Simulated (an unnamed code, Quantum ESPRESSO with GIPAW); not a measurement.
# Which form of AlO(OH)? 1H NMR of its polymorphs

All values are calculated: GIPAW with PBEsol, plane-wave PAW files from pslibrary 1.0.0 recipes, without spin-orbit coupling (Quantum ESPRESSO with GIPAW, a patched development version). To turn shieldings into shifts, lines fitted to measured solids are used. 1H: δ = (29.71 − σ) / 1.204, zero at TMS, fitted to 11 measured values, from Ca(BH4)2, Ca(OH)2, CsH2PO4, LiBH4, LiH, MgH2, NaH, NaOH and NH4H2PO4, with a scatter of 0.61 ppm r.m.s., with σ taken with the shape term of a sphere. Kinds of site that fitted badly were split off after the misses were seen, so the scatter is that of the points kept. Spans are on the shift scale, from tensors without the shape term.

Some cells are computed entries of the Materials Project and may be hypothetical forms.

3 structures of AlO(OH) from crystal databases, some of which may be hypothetical or stable only far from ambient conditions:

```
form           space group  atoms in the primitive cell     its edges (Å)       geometry                                                                          H sites
   A  Pmn2_1 (delta-AlOOH)                            8  2.83, 4.22, 4.71       as given                                      bound to O, H bond to O at 1.50 Å (2 atoms)
   B                  Pnnm                            8  4.19, 4.73, 2.86  atoms relaxed  centred between two O, which may be the mean of two off-centre places (2 atoms)
   C                    P1                            8  2.96, 3.74, 6.80  atoms relaxed                  bound to O, H bond to O at 1.53 Å (1 atom); bound to O (1 atom)
```

One of them gives these 1H lines:

| δ_iso (ppm) | relative area | span (ppm) |
| --- | --- | --- |
| 10.64 | 1 | 27.93 |

Simulated spectrum, 1H MAS at 60 kHz, 16.4 T (698.3 MHz), lines broadened by 0.5 ppm; rigid lattice, with dipolar and J couplings left out: a single narrow line at 10.64 ppm.

Q: Which of the structures gives this set of lines?

Form A (Pmn2_1). The calculated lines of all forms:

| form | δ_iso (ppm) | relative area | span (ppm) |
| --- | --- | --- | --- |
| A | 10.64 | 1 | 27.93 |
| B | 14.80 | 1 | 34.67 |
| C | 10.19 | 1 | 33.57 |
| C | 6.16 | 1 | 14.20 |

What tells it apart: from B, the position, 4.16 ppm apart in the mean, several times the scatter of the reference line; from C, the number of sites (1 against 2).

Measured cost of this study's runs, whether or not they are used above (PBEsol, AlHO2, 8 atoms), on shared hosts:

| program | run | k-mesh | cutoff | hardware | wall time |
| --- | --- | --- | --- | --- | --- |
| unnamed code | SCF and fields at the nuclei | 6×5×3 | 420 eV | 4 threads of Arm Neoverse V2 | 1.8 s |
| unnamed code | SCF and fields at the nuclei | 4×4×6 | 420 eV | 4 threads of Intel Xeon Platinum 8559C (Emerald Rapids) | 0.52 s |

Each time is that of one step. Some steps read the files of earlier runs, which need not all be listed here.

[Logs are printed without paths, hosts, clocks, repeated set-up lines and the standing remarks that a program may print on its own settings, such as how far it seeks lower states.]

[Hosts, paths, dates, database ids (printed as entryN), source tags and the programs' standing remarks are cut or masked in the printed files.]

[This study's Quantum ESPRESSO runs used a patched development version (8.0dev).]
